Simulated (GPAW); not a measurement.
# Angle-resolved view of the (110) face of fcc Au (8-atom slab), part 2 of 4

Aim: the bands that angle-resolved photoemission would see on the (110) face of fcc Au (8-atom slab), and the vacuum level. Spin–orbit coupling is left out of the bands unless a step names it.

GPAW 26.7.0; DFT, PBEsol, PAW datasets of GPAW, plane waves, scalar-relativistic.

So far: Starting point; The crystal that the slab is cut from.

## (3) Relaxing the atoms

System of this step: Au. The cell holds 8 atoms: 8 Au. Its edges and angles: a = 4.070 Å, b = 2.878 Å, c = 26.073 Å, α = 90.0°, β = 90.0°, γ = 90.0°. It derives from Au. How the cell was made: stoichiometric; both faces alike. Regions: L1, 1 atom (1 Au); L2, 1 atom (1 Au); L3, 1 atom (1 Au); mid, 2 atoms (2 Au); rest, 3 atoms (3 Au). Vacuum lies along c.

Levels and vacuum steps follow bond lengths, so the atoms are relaxed first. 2 atoms are held to stand for the bulk.

Input file run.py:

```python
import json
import numpy as np
from ase import Atoms
from ase.parallel import paropen
from gpaw import GPAW, PW, FermiDirac, Mixer, MixerDif, setup_paths
from ase.constraints import FixAtoms
from ase.optimize import BFGS

setup_paths.insert(0, '.')
atoms = Atoms(['Au', 'Au', 'Au', 'Au', 'Au', 'Au', 'Au', 'Au'],
              cell=[[4.07, 0.0, 0.0], [0.0, 2.877925, 0.0], [0.0, 0.0, 26.072736]],
              scaled_positions=[[1.0, 0.0, 0.693166], [0.5, 0.5, 0.637976], [1.0, 0.0, 0.582785], [0.5, 0.5, 0.527595], [1.0, 0.0, 0.472405], [0.5, 0.5, 0.417215], [1.0, 0.0, 0.362024], [0.5, 0.5, 0.306834]],
              pbc=(True, True, True))
params = dict(mode=PW(420),
              xc='PBEsol',
              kpts={'size': (8, 10, 1), 'gamma': True},
              occupations=FermiDirac(0.05),
              nbands=-8,
              maxiter=200,
              txt='gs.txt',
              mixer=Mixer(0.05, 8, 80))
atoms.set_constraint(FixAtoms([3, 4]))
atoms.calc = calc = GPAW(**params)
opt = BFGS(atoms, trajectory='relax.traj', logfile='relax.log')
done = opt.run(fmax=0.03, steps=45)
atoms.get_potential_energy()
ef = calc.get_fermi_level()
nk, ns = len(calc.get_ibz_k_points()), calc.get_number_of_spins()
out = dict(free=atoms.get_potential_energy(force_consistent=True), ef=ef, nel=calc.get_number_of_electrons(), cell=atoms.cell[:], frac=atoms.get_scaled_positions(wrap=False),
           eig=[[calc.get_eigenvalues(k, s) for k in range(nk)] for s in range(ns)], forces=atoms.get_forces(apply_constraint=False), done=bool(done))
out['v'] = calc.get_electrostatic_potential().mean(axis=(0, 1))
with paropen('out.json', 'w') as f:
    json.dump(out, f, default=lambda a: a.tolist())
```

The run is started by

```sh
$ gpaw-setup -f PBEsol Au > setup.log
$ OMP_NUM_THREADS=1 mpirun -n 8 gpaw python run.py > run.log
```

The log of the run:

```text
__  _  _
 | _ |_)|_||  |
 |__||  | ||/\| - 26.7.0

units:  Angstrom and eV
cores:  8
OpenMP: True

Versions:

Paths:

Git-hashes:

OMP_NUM_THREADS: 1

Environment variables:
  GPAW_CPUPY:          False
  GPAW_DEBUG:          False
  GPAW_MPI_BACKEND:    cgpaw
  GPAW_MPI_OPTIONS:    None
  GPAW_NO_C_EXTENSION: False
  GPAW_NO_GPU_MPI:     False
  GPAW_TRACE:          False
  GPAW_USE_GPUS:       False

Input parameters:
  mode=PW(ecut=420.0),
  kpts=MonkhorstPack(size=(8, 10, 1), gamma=True),
  maxiter=200,
  mixer=Pulay(name='pulay', nmaxold=8, beta=0.05, weight=80, sigma=0.015, g_ss=None),
  nbands=-8,
  occupations=Occupations(name='fermi-dirac', width=0.05, fixmagmom=False),
  xc=XC(name='PBEsol')

Diagonalizing LCAO Hamiltonian
Converting LCAO to pw mode
   .---------.
  /|         |
 * |         |
 | |         |
 | |         |
 | |         |
 | |         |
 | |         |
 | |         |
 | |         |
 | |         |
 | |         |
 Au|         |
 | |   Au    |
 | |         |
 Au|         |
 | |   Au    |
 | |         |
 | |         |
 Au|         |
 | |   Au    |
 | |         |
 Au|         |
 | |   Au    |
 | |         |
 | |         |
 | |         |
[...]
| .---------.
 |/         /
 *---------*

Atoms  # Å, Bohr magnetons
|   | symbol |        x |        y |         z |    initial magnetic moments |
|---|--------|----------|----------|-----------|-----------------------------|
| 0 |     Au | 4.070000 | 0.000000 | 18.072734 | ( 0.0000,  0.0000,  0.0000) |
| 1 |     Au | 2.035000 | 1.438962 | 16.633780 | ( 0.0000,  0.0000,  0.0000) |
| 2 |     Au | 4.070000 | 0.000000 | 15.194799 | ( 0.0000,  0.0000,  0.0000) |
| 3 |     Au | 2.035000 | 1.438962 | 13.755845 | ( 0.0000,  0.0000,  0.0000) |
| 4 |     Au | 4.070000 | 0.000000 | 12.316891 | ( 0.0000,  0.0000,  0.0000) |
| 5 |     Au | 2.035000 | 1.438962 | 10.877937 | ( 0.0000,  0.0000,  0.0000) |
| 6 |     Au | 4.070000 | 0.000000 |  9.438956 | ( 0.0000,  0.0000,  0.0000) |
| 7 |     Au | 2.035000 | 1.438962 |  8.000002 | ( 0.0000,  0.0000,  0.0000) |

Unit cell  # Å
| periodic |        x |        y |         z |   lengths |    angles |
|----------|----------|----------|-----------|-----------|-----------|
|      yes | 4.070000 | 0.000000 |  0.000000 |  4.070000 | 90.000000 |
|      yes | 0.000000 | 2.877925 |  0.000000 |  2.877925 | 90.000000 |
|      yes | 0.000000 | 0.000000 | 26.072736 | 26.072736 | 90.000000 |

Number of symmetries: 4
Symmetry operations  # r_c * U_cc + t_c -> r_c
|   | kind |            matrix            |
|---|------|------------------------------|
| 0 |  E   |  1, 0, 0,  0, 1, 0,  0, 0, 1 |
| 1 |  σ   |  1, 0, 0,  0,-1, 0,  0, 0, 1 |
| 2 |  σ   | -1, 0, 0,  0, 1, 0,  0, 0, 1 |
| 3 |  C2  | -1, 0, 0,  0,-1, 0,  0, 0, 1 |

BZ-sampling:
  Number of BZ points: 80
  Number of IBZ points: 30

  Monkhorst-Pack size: [8, 10, 1]
  Monkhorst-Pack shift: [0.0625, 0.05, 0.0]

K-points  # in reciprocal-cell coordinates
|     |                                coordinates |     weight |
|-----|--------------------------------------------|------------|
|   0 | (  0.00000000,   0.00000000,   0.00000000) | 0.01250000 |
|   1 | (  0.00000000,   0.10000000,   0.00000000) | 0.02500000 |
|   2 | (  0.00000000,   0.20000000,   0.00000000) | 0.02500000 |
|   3 | (  0.00000000,   0.30000000,   0.00000000) | 0.02500000 |
|   4 | (  0.00000000,   0.40000000,   0.00000000) | 0.02500000 |
|   5 | (  0.00000000,   0.50000000,   0.00000000) | 0.01250000 |
|   6 | (  0.12500000,   0.00000000,   0.00000000) | 0.02500000 |
|   7 | (  0.12500000,   0.10000000,   0.00000000) | 0.05000000 |
|   8 | (  0.12500000,   0.20000000,   0.00000000) | 0.05000000 |
|   9 | (  0.12500000,   0.30000000,   0.00000000) | 0.05000000 |
| ... |                                            |            |
|  29 | (  0.50000000,   0.50000000,   0.00000000) | 0.01250000 |

Plane wave coefficients: 6016
Cutoff: 420.0 eV

Spin-components: 1 (collinear spins)
Bands:           52
Projectors:      48
Spin-degeneracy: 2
Datatype:        complex128

  Storage: CPU
  Wave functions: 149_834_880 bytes (18_729_360 per core)
  Projectors: 66_273_120 bytes (8_284_140 per core)

Parallelization:
  kpt:    8
  domain: 1
  band:   1

Density:
  Valence electrons: 88.0
  Components: 1
  Grid points: [ 20  14 125]
  Charge: 0.0  # |e|

Potential:
  Grid points: [ 20  14 125]

species:
  Au:
    name:    Gold
    Z:       79.0
    valence: 11
    core:    68
    charge:  0.0  # [|e|]
    compensation charges:
      type: gauss
      rc: 0.42  # [Å]
      lmax: 2
    cutoffs:
      filter: 2.33  # [Å]
      core: 2.81  # [Å]
    projectors
    | kind |    occ | energy [eV] | rcut [Å] |
    |------|--------|-------------|----------|
    |   6s |  1.000 |      -5.766 |    1.323 |
    |   6p |  0.000 |      -0.708 |    1.323 |
    |   5d | 10.000 |      -6.915 |    1.323 |
    |    s |        |      21.446 |    1.323 |
    |    p |        |      26.504 |    1.323 |
    |    d |        |      20.296 |    1.323 |

    Using partial waves for Au as LCAO basis

Reference energy: -4131645.245779  # eV

eigensolver:
  PPCG
  Converge bands: occupied
  niter=2

density mixing:
  Pulay-Mixer
  Linear mixing parameters: 0.05
  Old densities: 8
  Fourier metric: weight=80, sigma=0.015

occupation numbers:
  Fermi-Dirac:
    width: 0.0500  # eV

poisson solver:
  ecut: 3360.0  # eV

xc functional:
  name: PBEsol with 2 nearest neighbor stencil

Initialization done in: 1.767 s

convergence criteria:
- Maximum [total energy] change in last 3 cyles: 0.0005 eV / valence electron
- Maximum integral of absolute [dens]ity change: 0.0001 electrons / valence electron
- Maximum integral of absolute [eigenst]ate change: 4e-08 eV^2 / valence electron
maximum number of iterations: 200

SCF iterations
|iter     |     time |      energy | eigst |  dens |
|---------|----------|-------------|-------|-------|
|iter:   1|       0s |  -31.113602 | -0.12 |       |
|iter:   2|       2s |  -30.485582 | -1.78 | -1.07 |
|iter:   3|       4s |  -29.662571 | -2.24 | -1.13 |
|iter:   4|       6s |  -28.580624 | -1.39 | -1.24 |
|iter:   5|       8s |  -28.565643 | -2.49 | -1.86 |
|iter:   6|      10s |  -28.550903c| -3.45 | -2.00 |
|iter:   7|      13s |  -28.533429c| -2.82 | -2.05 |
|iter:   8|      15s |  -28.526753c| -3.61 | -2.40 |
|iter:   9|      17s |  -28.526079c| -3.70 | -2.52 |
|iter:  10|      19s |  -28.524518c| -4.16 | -2.83 |
|iter:  11|      21s |  -28.524557c| -4.95 | -3.53 |
|iter:  12|      23s |  -28.524508c| -5.14 | -3.39 |
[...]
Energy contributions:
  Kinetic:         -81.585680
  Coulomb:          67.764310
  Zero:              0.920237
  External:          0.000000
  Xc:              -15.686742
  Entropy:          -0.032165
  Spinorbit:         0.000000
  ----------------------------
  Free energy:     -28.620041
  Extrapolated:    -28.603958

dipole moment: (-55.708058, -39.391551, 0.002664)  # |e|*Ang

Fermi level: 1.511
Eigenvalues  # (at kpt = [0.000, 0.000, 0.000])
| band index |      eig [eV] | occ [0-2] |
|------------|---------------|-----------|
[...]
|        ... |               |           |
[...]
No gap
No difference between direct/indirect transitions

Forces  # eV/Ang
|       x |       y |        z |
|---------|---------|----------|
[...]
Force computation time: 0.390  # s
   .---------.
  /|         |
 * |         |
[...]
Au|   Au    |
[...]
Au|         |
 | |   Au    |
[...]
Au|         |
 | |   Au    |
[...]
Au|   Au    |
[...]
| .---------.
 |/         /
 *---------*

Atoms  # Å, Bohr magnetons
|   | symbol |        x |         y |         z |    initial magnetic moments |
|---|--------|----------|-----------|-----------|-----------------------------|
[...]
Unit cell  # Å
| periodic |        x |        y |         z |   lengths |    angles |
|----------|----------|----------|-----------|-----------|-----------|
|      yes | 4.070000 | 0.000000 |  0.000000 |  4.070000 | 90.000000 |
|      yes | 0.000000 | 2.877925 |  0.000000 |  2.877925 | 90.000000 |
|      yes | 0.000000 | 0.000000 | 26.072736 | 26.072736 | 90.000000 |

Initialization done in: 0.449 s

convergence criteria:
- Maximum [total energy] change in last 3 cyles: 0.0005 eV / valence electron
- Maximum integral of absolute [dens]ity change: 0.0001 electrons / valence electron
- Maximum integral of absolute [eigenst]ate change: 4e-08 eV^2 / valence electron
maximum number of iterations: 200

SCF iterations
|iter     |     time |      energy | eigst |  dens |
|---------|----------|-------------|-------|-------|
|iter:   1|     158s |  -29.022032 | -1.85 |       |
|iter:   2|     160s |  -28.627628 | -2.19 | -1.79 |
|iter:   3|     162s |  -28.608692 | -2.97 | -2.42 |
[...]
|iter:   8|     173s |  -28.606058c| -6.01 | -3.56 |
|iter:   9|     175s |  -28.606044c| -5.61 | -3.64 |
|iter:  10|     177s |  -28.606057c| -6.69 | -4.07c|
|iter:  11|     179s |  -28.606041c| -6.86 | -4.22c|
|iter:  12|     181s |  -28.606043c| -7.51c| -4.33c|

Converged in 12 steps
SCF loop duration: 24.679 s (2.057 s/step)
Energy contributions relative to reference atoms: (reference = -4131645.245779)

Energy contributions:
  Kinetic:         -80.159544
  Coulomb:          66.546600
  Zero:              0.923309
  External:          0.000000
  Xc:              -15.900651
  Entropy:          -0.031515
  Spinorbit:         0.000000
  ----------------------------
  Free energy:     -28.621801
  Extrapolated:    -28.606043

dipole moment: (-55.709984, -39.392913, -0.003167)  # |e|*Ang

Fermi level: 1.508
Eigenvalues  # (at kpt = [0.000, 0.000, 0.000])
| band index |      eig [eV] | occ [0-2] |
|------------|---------------|-----------|
[...]
|        ... |               |           |
[...]
No gap
No difference between direct/indirect transitions

Forces  # eV/Ang
|       x |       y |        z |
|---------|---------|----------|
[...]
Force computation time: 0.389  # s
   .---------.
  /|         |
 * |         |
[...]
Au|   Au    |
[...]
Au|         |
 | |   Au    |
[...]
Au|         |
 | |   Au    |
[...]
Au|   Au    |
 | |         |
 | |         |
 | |         |
 | |         |
 | |         |
 | |         |
 | |         |
 | |         |
 | .---------.
 |/         /
 *---------*

Atoms  # Å, Bohr magnetons
|   | symbol |        x |         y |         z |    initial magnetic moments |
|---|--------|----------|-----------|-----------|-----------------------------|
| 0 |     Au | 4.070000 |  0.000000 | 18.061961 | ( 0.0000,  0.0000,  0.0000) |
| 1 |     Au | 2.035000 |  1.438962 | 16.757162 | ( 0.0000,  0.0000,  0.0000) |
| 2 |     Au | 4.070000 |  0.000000 | 15.205097 | ( 0.0000,  0.0000,  0.0000) |
| 3 |     Au | 2.035000 |  1.438962 | 13.755845 | ( 0.0000,  0.0000,  0.0000) |
| 4 |     Au | 4.070000 |  0.000000 | 12.316891 | ( 0.0000,  0.0000,  0.0000) |
| 5 |     Au | 2.035000 |  1.438962 | 10.867660 | ( 0.0000,  0.0000,  0.0000) |
| 6 |     Au | 4.070000 | -0.000000 |  9.315614 | ( 0.0000,  0.0000,  0.0000) |
| 7 |     Au | 2.035000 |  1.438962 |  8.010801 | ( 0.0000,  0.0000,  0.0000) |

Unit cell  # Å
| periodic |        x |        y |         z |   lengths |    angles |
|----------|----------|----------|-----------|-----------|-----------|
|      yes | 4.070000 | 0.000000 |  0.000000 |  4.070000 | 90.000000 |
|      yes | 0.000000 | 2.877925 |  0.000000 |  2.877925 | 90.000000 |
|      yes | 0.000000 | 0.000000 | 26.072736 | 26.072736 | 90.000000 |

Initialization done in: 0.446 s

convergence criteria:
- Maximum [total energy] change in last 3 cyles: 0.0005 eV / valence electron
- Maximum integral of absolute [dens]ity change: 0.0001 electrons / valence electron
- Maximum integral of absolute [eigenst]ate change: 4e-08 eV^2 / valence electron
maximum number of iterations: 200

SCF iterations
|iter     |     time |      energy | eigst |  dens |
|---------|----------|-------------|-------|-------|
|iter:   1|     184s |  -28.863621 | -2.07 |       |
|iter:   2|     186s |  -28.617982 | -2.39 | -1.89 |
|iter:   3|     188s |  -28.607817 | -3.22 | -2.55 |
|iter:   4|     190s |  -28.606723c| -4.19 | -2.98 |
|iter:   5|     192s |  -28.606715c| -4.95 | -3.21 |
|iter:   6|     194s |  -28.606357c| -5.15 | -3.23 |
|iter:   7|     196s |  -28.606274c| -5.92 | -3.56 |
|iter:   8|     198s |  -28.606181c| -5.77 | -3.64 |
|iter:   9|     200s |  -28.606209c| -5.72 | -3.70 |
|iter:  10|     202s |  -28.606229c| -6.86 | -4.15c|
|iter:  11|     205s |  -28.606212c| -7.27 | -4.38c|
|iter:  12|     206s |  -28.606213c| -7.46c| -4.49c|

Converged in 12 steps
SCF loop duration: 23.659 s (1.972 s/step)
Energy contributions relative to reference atoms: (reference = -4131645.245779)

Energy contributions:
  Kinetic:         -79.039686
  Coulomb:          65.598774
  Zero:              0.925198
  External:          0.000000
  Xc:              -16.075059
  Entropy:          -0.030882
  Spinorbit:         0.000000
  ----------------------------
  Free energy:     -28.621654
  Extrapolated:    -28.606213

dipole moment: (-55.711357, -39.393884, -0.002223)  # |e|*Ang

Fermi level: 1.507
Eigenvalues  # (at kpt = [0.000, 0.000, 0.000])
| band index |      eig [eV] | occ [0-2] |
|------------|---------------|-----------|
[...]
|        ... |               |           |
[...]
|         44 |         0.979 |     2.000 |
|         45 |         2.658 |     0.000 |
|         46 |         3.398 |     0.000 |
|         47 |         4.718 |     0.000 |
|         48 |         5.134 |     0.000 |
|         49 |         6.086 |     0.000 |
|         50 |         6.389 |     0.000 |
|         51 |         7.169 |     0.000 |

No gap
No difference between direct/indirect transitions

Forces  # eV/Ang
|       x |       y |        z |
|---------|---------|----------|
| 0.00000 | 0.00000 |  0.02855 |  # Au   0
| 0.00000 | 0.00000 |  0.01527 |  # Au   1
| 0.00000 | 0.00000 | -0.01717 |  # Au   2
| 0.00000 | 0.00000 |  0.20405 |  # Au   3
| 0.00000 | 0.00000 | -0.20341 |  # Au   4
| 0.00000 | 0.00000 |  0.01708 |  # Au   5
| 0.00000 | 0.00000 | -0.01585 |  # Au   6
| 0.00000 | 0.00000 | -0.02900 |  # Au   7

Force computation time: 0.387  # s
```

Wall time 3.5 min (8 MPI ranks of Arm Neoverse V1, shared host); 28 min of CPU time.

The steps of the relaxation:

```csv
step,energy less that of the first step (eV),largest force (eV/Å)
1,0.0000,0.6583
2,-0.0138,0.5850
3,-0.0749,0.1435
4,-0.0778,0.0705
5,-0.0780,0.0740
6,-0.0794,0.0866
7,-0.0815,0.0564
8,-0.0817,0.0290
```

The atoms that moved most (Å):

```csv
atom,dx,dy,dz,length
Au2,0.000,0.000,0.123,0.123
Au7,0.000,0.000,-0.123,0.123
Au8,0.000,0.000,0.011,0.011
Au1,0.000,0.000,-0.011,0.011
Au3,0.000,0.000,0.010,0.010
Au6,0.000,0.000,-0.010,0.010
```

Final coordinates:

```xyz
8
Lattice="4.0700 0.0000 0.0000 0.0000 2.8779 0.0000 0.0000 0.0000 26.0727" Properties=species:S:1:pos:R:3
Au    4.0700    0.0000   18.0620
Au    2.0350    1.4390   16.7572
Au    4.0700    0.0000   15.2051
Au    2.0350    1.4390   13.7558
Au    4.0700    0.0000   12.3169
Au    2.0350    1.4390   10.8677
Au    4.0700    0.0000    9.3156
Au    2.0350    1.4390    8.0108
```

This step gave:

| Item | Value |
| --- | --- |
| free energy | -28.62 eV |
| Fermi energy | 1.507 eV |
| work function, upper face | 5.064 eV |
| work function, lower face | 5.064 eV |

The relaxation ends 10 meV an atom lower, with a reported largest force of 0.029 eV/Å.

(Continued in part 3 of 4.)

[Logs are printed without paths, hosts, clocks, repeated set-up lines and the standing remarks that a program may print on its own settings, such as how far it seeks lower states.]

[Hosts, paths, dates, database ids (printed as entryN), source tags and the programs' standing remarks are cut or masked in the printed files.]

[Maps of the electrostatic potential energy from the unnamed code leave out the sawtooth potential of an applied field or a dipole correction, so their vacuum need not be flat; work functions include it.]
